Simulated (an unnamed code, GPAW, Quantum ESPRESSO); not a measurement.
# Angle-resolved view of monolayer PbBiIO2, part 4 of 9

How far below the vacuum do the levels of monolayer PbBiIO2 lie, and where along the normal do they sit? Spin–orbit coupling is left out of the bands unless a step names it.

unnamed code, Quantum ESPRESSO 7.5 and GPAW 26.7.0; DFT, LDA, plane-wave PAW, default files, scalar-relativistic (the session's first sound run).

So far, gap on the k-mesh (eV): step 2 (the crystal that the slab is cut from) 1.67.

**5. The same cell in Quantum ESPRESSO**

This step: DFT, LDA, plane waves, JTH PAW datasets, scalar-relativistic (Quantum ESPRESSO 7.5).

The main run's cell is run in Quantum ESPRESSO, with other potentials, to see which digits hang on the program.

scf.in

```
&control
  calculation = 'scf'
  prefix = 'pes'
  outdir = './tmp'
  pseudo_dir = './pp'
  tprnfor = .true.
  tefield = .true.
  dipfield = .true.
/
&system
  ibrav = 0
  nat = 5
  ntyp = 4
  ecutwfc = 45.0
  ecutrho = 360.0
  occupations = 'smearing'
  nbnd = 32
  smearing = 'fd'
  degauss = 0.00147
  edir = 3
  emaxpos = 0.98
  eopreg = 0.04
  eamp = 0.0
/
&electrons
  conv_thr = 3e-08
  mixing_beta = 0.3
  electron_maxstep = 120
  mixing_mode = 'local-TF'
/
ATOMIC_SPECIES
I 126.9045 I.LDA_PW-JTH.UPF
Bi 208.9804 Bi.LDA_PW-JTH.UPF
O 15.9990 O.LDA_PW-JTH.UPF
Pb 207.2000 Pb.LDA_PW-JTH.UPF
CELL_PARAMETERS angstrom
 4.073462000 0.000000000 0.000000000
 0.000000000 4.073462000 0.000000000
 0.000000000 0.000000000 19.633947315
ATOMIC_POSITIONS crystal
I 0.500000000 0.500000000 0.597626923
Bi 0.000000000 0.000000000 0.511233312
O 0.500000000 0.000000000 0.451343479
O 0.000000000 0.500000000 0.451343479
Pb 0.500000000 0.500000000 0.394910829
K_POINTS automatic
6 6 1 0 0 0
```

Started as:

```bash
$ OMP_NUM_THREADS=1 mpirun -n 4 pw.x -nk 4 -in scf.in > scf.out
```

The program printed:

```text
Program PWSCF v.7.5 starts

     This program is part of the open-source Quantum ESPRESSO suite
     for quantum simulation of materials; please cite
         "P. Giannozzi et al., J. Phys.:Condens. Matter 21 395502 (2009);
         "P. Giannozzi et al., J. Phys.:Condens. Matter 29 465901 (2017);
         "P. Giannozzi et al., J. Chem. Phys. 152 154105 (2020);
          URL
     in publications or presentations arising from this work. More details at

     Parallel version (MPI & OpenMP), running on       4 processor cores
     Number of MPI processes:                 4
     Threads/MPI process:                     1

     MPI processes distributed on     1 nodes
     151288 MiB available memory on the printing compute node when the environment starts

     Current dimensions of program PWSCF are:
     Max number of different atomic species (ntypx) = 10
     Max number of k-points (npk) =  40000
     Max angular momentum in pseudopotentials (lmaxx) =  4
     Presently no symmetry can be used with electric field

     file I.LDA_PW-JTH.UPF: wavefunction(s)  0S 0P renormalized
     file Bi.LDA_PW-JTH.UPF: wavefunction(s)  6S 0S 6P 0P 5D 0D renormalized
     file O.LDA_PW-JTH.UPF: wavefunction(s)  0S 2P 0P renormalized
     file Pb.LDA_PW-JTH.UPF: wavefunction(s)  0S 6P 0P 5D 0D renormalized

     K-points division:     npool     =       4
     Subspace diagonalization in iterative solution of the eigenvalue problem:
     a serial algorithm will be used

     G-vector sticks info
     --------------------
     sticks:   dense  smooth     PW     G-vecs:    dense   smooth      PW
     Sum        1693     853    241               253453    89763   14287

     Using Slab Decomposition

     bravais-lattice index     =            0
     lattice parameter (alat)  =       7.6977  a.u.
     unit-cell volume          =    2198.5258 (a.u.)^3
     number of atoms/cell      =            5
     number of atomic types    =            4
     number of electrons       =        48.00
     number of Kohn-Sham states=           32
     kinetic-energy cutoff     =      45.0000  Ry
     charge density cutoff     =     360.0000  Ry
     scf convergence threshold =      3.0E-08
     mixing beta               =       0.3000
     number of iterations used =            8  local-TF  mixing
     Exchange-correlation= SLA PW NOGX NOGC
                           (   1   4   0   0   0   0   0)

     celldm(1)=   7.697728  celldm(2)=   0.000000  celldm(3)=   0.000000
     celldm(4)=   0.000000  celldm(5)=   0.000000  celldm(6)=   0.000000

     crystal axes: (cart. coord. in units of alat)
               a(1) = (   1.000000   0.000000   0.000000 )
               a(2) = (   0.000000   1.000000   0.000000 )
               a(3) = (   0.000000   0.000000   4.819966 )

     reciprocal axes: (cart. coord. in units 2 pi/alat)
               b(1) = (  1.000000  0.000000  0.000000 )
               b(2) = (  0.000000  1.000000  0.000000 )
               b(3) = (  0.000000  0.000000  0.207470 )

     PseudoPot. # 1 for I  read from file:
     ./pp/I.LDA_PW-JTH.UPF
     Pseudo is Projector augmented-wave + core cor, Zval =  7.0
     Generated using ATOMPAW code
     Shape of augmentation charge: SINC**2
     Using radial grid of 1095 points,  4 beta functions with:
                l(1) =   0
                l(2) =   0
                l(3) =   1
                l(4) =   1
     Q(r) pseudized with 0 coefficients

     PseudoPot. # 2 for Bi read from file:
     ./pp/Bi.LDA_PW-JTH.UPF
     Pseudo is Projector augmented-wave + core cor, Zval = 15.0
     Generated using ATOMPAW code
     Shape of augmentation charge: BESSEL
     Using radial grid of 1131 points,  6 beta functions with:
                l(1) =   0
                l(2) =   0
                l(3) =   1
                l(4) =   1
                l(5) =   2
                l(6) =   2
     Q(r) pseudized with 0 coefficients

     PseudoPot. # 3 for O  read from file:
     ./pp/O.LDA_PW-JTH.UPF
     Pseudo is Projector augmented-wave + core cor, Zval =  6.0
     Generated using ATOMPAW code
     Shape of augmentation charge: SINC**2
     Using radial grid of  943 points,  4 beta functions with:
                l(1) =   0
                l(2) =   0
                l(3) =   1
                l(4) =   1
     Q(r) pseudized with 0 coefficients

     PseudoPot. # 4 for Pb read from file:
     ./pp/Pb.LDA_PW-JTH.UPF
     Pseudo is Projector augmented-wave + core cor, Zval = 14.0
     Generated using ATOMPAW code
     Shape of augmentation charge: BESSEL
     Using radial grid of 1130 points,  6 beta functions with:
                l(1) =   0
                l(2) =   0
                l(3) =   1
                l(4) =   1
                l(5) =   2
                l(6) =   2
     Q(r) pseudized with 0 coefficients

     atomic species   valence    mass     pseudopotential
     I                 7.00   126.90450     I ( 1.00)
     Bi               15.00   208.98040     Bi( 1.00)
     O                 6.00    15.99900     O ( 1.00)
     Pb               14.00   207.20000     Pb( 1.00)

     No symmetry found

   Cartesian axes

     site n.     atom                  positions (alat units)
         1        I      tau(   1) = (   0.5000000   0.5000000   2.8805413  )
         2        Bi     tau(   2) = (   0.0000000   0.0000000   2.4641271  )
         3        O      tau(   3) = (   0.5000000   0.0000000   2.1754601  )
         4        O      tau(   4) = (   0.0000000   0.5000000   2.1754601  )
         5        Pb     tau(   5) = (   0.5000000   0.5000000   1.9034567  )

     number of k points=    20  Fermi-Dirac smearing, width (Ry)=  0.0015
                       cart. coord. in units 2pi/alat
        k(    1) = (   0.0000000   0.0000000   0.0000000), wk =   0.0555556
        k(    2) = (   0.0000000   0.1666667   0.0000000), wk =   0.1111111
        k(    3) = (   0.0000000   0.3333333   0.0000000), wk =   0.1111111
        k(    4) = (   0.0000000  -0.5000000   0.0000000), wk =   0.0555556
        k(    5) = (   0.1666667   0.0000000   0.0000000), wk =   0.1111111
        k(    6) = (   0.1666667   0.1666667   0.0000000), wk =   0.1111111
        k(    7) = (   0.1666667   0.3333333   0.0000000), wk =   0.1111111
        k(    8) = (   0.1666667  -0.5000000   0.0000000), wk =   0.1111111
        k(    9) = (   0.1666667  -0.3333333   0.0000000), wk =   0.1111111
        k(   10) = (   0.1666667  -0.1666667   0.0000000), wk =   0.1111111
        k(   11) = (   0.3333333   0.0000000   0.0000000), wk =   0.1111111
[...]
Dipole field         -0.0022 Ry au,

        Potential amp.        0.1566 Ry
        Total length         35.6187 bohr

     total energy              =   -2180.60677730 Ry
     estimated scf accuracy    <       0.00000056 Ry

     iteration # 20     ecut=    45.00 Ry     beta= 0.30
     Davidson diagonalization with overlap
     ethr =  1.16E-09,  avg # of iterations =  2.0

     negative rho (up, down):  5.020E-03 0.000E+00

     Adding external electric field

     Computed dipole along edir(3) :
        Dipole               -0.3844 Ry au,         -0.9771 Debye
        Dipole field         -0.0022 Ry au,

        Potential amp.        0.1565 Ry
        Total length         35.6187 bohr

     total energy              =   -2180.60677737 Ry
     estimated scf accuracy    <       0.00000013 Ry

     iteration # 21     ecut=    45.00 Ry     beta= 0.30
     Davidson diagonalization with overlap
     ethr =  2.79E-10,  avg # of iterations =  4.0

     negative rho (up, down):  5.015E-03 0.000E+00

     Adding external electric field

     Computed dipole along edir(3) :
        Dipole               -0.3840 Ry au,         -0.9761 Debye
        Dipole field         -0.0022 Ry au,

        Potential amp.        0.1564 Ry
        Total length         35.6187 bohr

     total energy              =   -2180.60677739 Ry
     estimated scf accuracy    <       0.00000006 Ry

     iteration # 22     ecut=    45.00 Ry     beta= 0.30
     Davidson diagonalization with overlap
     ethr =  1.34E-10,  avg # of iterations =  1.4

     negative rho (up, down):  5.006E-03 0.000E+00

     Adding external electric field

     Computed dipole along edir(3) :
        Dipole               -0.3835 Ry au,         -0.9747 Debye
        Dipole field         -0.0022 Ry au,

        Potential amp.        0.1561 Ry
        Total length         35.6187 bohr

     total energy              =   -2180.60677737 Ry
     estimated scf accuracy    <       0.00000004 Ry

     iteration # 23     ecut=    45.00 Ry     beta= 0.30
     Davidson diagonalization with overlap
     ethr =  8.63E-11,  avg # of iterations =  2.0

     negative rho (up, down):  4.996E-03 0.000E+00

     Adding external electric field

     Computed dipole along edir(3) :
        Dipole               -0.3840 Ry au,         -0.9761 Debye
        Dipole field         -0.0022 Ry au,

        Potential amp.        0.1564 Ry
        Total length         35.6187 bohr

     End of self-consistent calculation

          k = 0.0000 0.0000 0.0000 ( 11227 PWs)   bands (ev):

   -23.4459 -23.3831 -23.3708 -23.3708 -23.3076 -19.3802 -18.2861 -16.8371
   -16.8371 -16.7832 -16.7194 -15.7510 -13.0634 -10.0547  -7.2729  -5.8601
    -5.8601  -3.2124  -3.2124  -3.0285  -2.4272  -1.7622  -1.6976  -1.6976
     0.4416   0.8957   3.3361   3.5171   3.5171   4.7130   4.9208   5.2060

          k = 0.0000 0.1667 0.0000 ( 11215 PWs)   bands (ev):

   -23.4393 -23.3875 -23.3708 -23.3703 -23.3104 -19.2699 -18.3103 -16.8357
   -16.8117 -16.7603 -16.7265 -15.8233 -12.9355 -10.2715  -7.5390  -5.8026
    -5.7006  -3.5124  -3.3986  -3.2678  -2.4405  -1.9140  -1.7050  -1.5876
     1.2894   1.4032   2.9429   3.4533   3.5842   4.2079   5.0409   5.2602

          k = 0.0000 0.3333 0.0000 ( 11206 PWs)   bands (ev):

   -23.4361 -23.3991 -23.3695 -23.3576 -23.3159 -18.9915 -18.4128 -16.8326
   -16.7726 -16.7407 -16.6372 -16.0460 -12.6195 -10.7098  -8.1001  -5.5146
    -5.2645  -4.3265  -3.8889  -3.6684  -2.4333  -1.7693  -1.6504  -1.3367
     1.9896   2.4999   2.9077   2.9927   3.1737   4.3917   5.4777   5.7315

          k = 0.0000-0.5000 0.0000 ( 11212 PWs)   bands (ev):

   -23.4407 -23.4012 -23.3691 -23.3484 -23.3186 -18.7383 -18.5756 -16.8310
   -16.7603 -16.7480 -16.4173 -16.3161 -12.4047 -10.9568  -8.3893  -5.1080
    -4.9308  -4.8134  -4.3675  -3.8358  -2.2975  -1.7587  -1.7316  -1.1907
     1.8472   2.8569   2.9568   3.2111   3.2844   5.3434   5.4951   5.5711

          k = 0.1667 0.0000 0.0000 ( 11215 PWs)   bands (ev):

[...]
k = 0.1667 0.1667 0.0000 ( 11191 PWs)   bands (ev):

[...]
k = 0.1667 0.3333 0.0000 ( 11190 PWs)   bands (ev):

[...]
k = 0.1667-0.5000 0.0000 ( 11192 PWs)   bands (ev):

[...]
k = 0.1667-0.3333 0.0000 ( 11190 PWs)   bands (ev):

[...]
k = 0.1667-0.1667 0.0000 ( 11191 PWs)   bands (ev):

[...]
k = 0.3333 0.0000 0.0000 ( 11206 PWs)   bands (ev):

[...]
k = 0.3333 0.1667 0.0000 ( 11190 PWs)   bands (ev):

[...]
k = 0.3333 0.3333 0.0000 ( 11208 PWs)   bands (ev):

[...]
k = 0.3333-0.5000 0.0000 ( 11244 PWs)   bands (ev):

[...]
k = 0.3333-0.3333 0.0000 ( 11208 PWs)   bands (ev):

[...]
k = 0.3333-0.1667 0.0000 ( 11190 PWs)   bands (ev):

[...]
k =-0.5000 0.0000 0.0000 ( 11212 PWs)   bands (ev):

[...]
k =-0.5000 0.1667 0.0000 ( 11192 PWs)   bands (ev):

[...]
k =-0.5000 0.3333 0.0000 ( 11244 PWs)   bands (ev):

   -23.4379 -23.4265 -23.3608 -23.3293 -23.3167 -18.5593 -18.5125 -16.7908
   -16.7810 -16.7497 -16.2850 -16.2683 -12.1894 -11.4995  -9.2573  -5.6824
    -5.2766  -3.9815  -3.3051  -3.0894  -2.7060  -2.6640  -2.3197  -1.7472
     1.5081   2.3841   2.8903   4.0024   4.0398   4.5485   5.6397   6.2759

          k =-0.5000-0.5000 0.0000 ( 11232 PWs)   bands (ev):

   -23.4370 -23.4370 -23.3581 -23.3328 -23.3039 -18.4956 -18.4955 -16.7926
   -16.7585 -16.7465 -16.2491 -16.2491 -12.1129 -11.6974  -9.5249  -5.3242
    -5.3241  -4.4632  -3.0716  -3.0715  -3.0213  -2.6109  -2.3511  -1.5797
     1.7852   1.7852   2.9523   3.9694   3.9694   4.7992   4.9581   7.3067

     the Fermi energy is    -0.2815 ev

!    total energy              =   -2180.60677736 Ry
     total all-electron energy =     -2180.606777 Ry
     estimated scf accuracy    <       0.00000002 Ry
     smearing contrib. (-TS)   =       0.00000000 Ry
     internal energy E=F+TS    =   -2180.60677736 Ry

     The total energy is F=E-TS. E is the sum of the following terms:
     one-electron contribution =   -1805.97781015 Ry
     hartree contribution      =     936.58504485 Ry
     xc contribution           =     -56.38079230 Ry
     ewald contribution        =     601.62499123 Ry
     electric field correction =       0.00084297 Ry
     one-center paw contrib.   =   -1856.45905397 Ry

     convergence has been achieved in  23 iterations

     negative rho (up, down):  4.996E-03 0.000E+00

     Forces acting on atoms (cartesian axes, Ry/au):

     atom    1 type  1   force =    -0.00000484   -0.00000653    0.00409801
     atom    2 type  2   force =     0.00001625    0.00002963   -0.00111567
     atom    3 type  3   force =    -0.00000463   -0.00000473    0.00054883
     atom    4 type  3   force =    -0.00000417   -0.00000773    0.00055046
     atom    5 type  4   force =    -0.00000260   -0.00001064   -0.00408163

     Total force =     0.005942     Total SCF correction =     0.000484

     XML data file, charge density, pseudopotentials, collected wavefunctions

     Called by init_run:

     Called by electrons:

     Called by c_bands:

     Called by *egterg:

     Called by h_psi:

     General routines

     Parallel routines

=------------------------------------------------------------------------------=
   JOB DONE.
=------------------------------------------------------------------------------=
```

Numbers from this step:

- free energy: -29668.6666 eV
- Fermi energy: -0.2815 eV
- gap on the k-mesh: 1.632 eV

**6. Quantum ESPRESSO: planar potential**

pp.x writes the bare plus Hartree potential and average.x takes its planar mean, whose flat part in the vacuum is the vacuum level.

pp.in

```
&inputpp
  prefix = 'pes'
  outdir = './tmp'
  filplot = 'v.dat'
  plot_num = 11
/
```

average.in

```
1
v.dat
1.0
400
3
3.779
```

Started as:

```bash
$ OMP_NUM_THREADS=1 pp.x -in pp.in > pp.out
$ OMP_NUM_THREADS=1 average.x < average.in > average.out
```

The program printed:

```text
[banner, memory and clock lines left out]
Program POST-PROC v.7.5 starts

          URL

     ./tmp/pes.save/
     file I.LDA_PW-JTH.UPF: wavefunction(s)  0S 0P renormalized
     file Bi.LDA_PW-JTH.UPF: wavefunction(s)  6S 0S 6P 0P 5D 0D renormalized
     file O.LDA_PW-JTH.UPF: wavefunction(s)  0S 2P 0P renormalized
     file Pb.LDA_PW-JTH.UPF: wavefunction(s)  0S 6P 0P 5D 0D renormalized

     IMPORTANT: XC functional enforced from input :
     Exchange-correlation= PW
                           (   1   4   0   0   0   0   0)
     Any further DFT definition will be discarded
     Please, verify this is what you really want

     G-vector sticks info

     negative rho (up, down):  4.996E-03 0.000E+00

     Adding external electric field

     Computed dipole along edir(3) :
        Dipole               -0.3840 Ry au,         -0.9761 Debye
        Dipole field         -0.0022 Ry au,

        Potential amp.        0.1564 Ry
        Total length         35.6187 bohr

     Calling punch_plot, plot_num =  11

     Adding external electric field

     Computed dipole along edir(3) :
        Dipole               -0.3840 Ry au,         -0.9761 Debye
        Dipole field         -0.0022 Ry au,

        Potential amp.        0.1564 Ry
        Total length         35.6187 bohr

     Writing data to file  v.dat
     Message from routine chdens:
     namelist plot not found or invalid, exiting
```

This step gave:

| Quantity | Value |
| --- | --- |
| ionisation potential, upper face | 6.696 eV |
| upper vacuum level less the lowest empty level (Kohn–Sham affinity) | 5.064 eV |
| ionisation potential, lower face | 4.480 eV |

The planar mean, electrostatic potential oscillates, so the rows of the table below give means over windows of 1 Å about each position, cut where the curve ends. Its maxima inside the range that stand out by 2 % of the span (Å: eV): 8.3: -5.18, 9.4: -4.81, 11.8: 9.03, 19.1: 6.70. Its minima: 7.8: -7.98, 8.8: -7.48, 10.1: -9.19, 12.6: 3.49.

From the valence-band maximum. Planar mean, electrostatic potential against z; means over each step:

```csv
z (Å),"planar mean, electrostatic potential (eV)"
0,4.92
1,4.48
2,4.48
3,4.48
4,4.48
5,4.45
6,4.02
7,-1.20
8,-6.69
9,-6.22
10,-7.81
11,0.125
12,7.00
13,5.21
14,6.61
15,6.69
16,6.70
17,6.70
18,6.70
19,6.60
```

(Part 4 of 9 ends here.)

[Logs are printed without paths, hosts, clocks, repeated set-up lines and the standing remarks that a program may print on its own settings, such as how far it seeks lower states.]

[Hosts, paths, dates, database ids (printed as entryN), source tags and the programs' standing remarks are cut or masked in the printed files.]

[Maps of the electrostatic potential energy from the unnamed code leave out the sawtooth potential of an applied field or a dipole correction, so their vacuum need not be flat; work functions include it.]
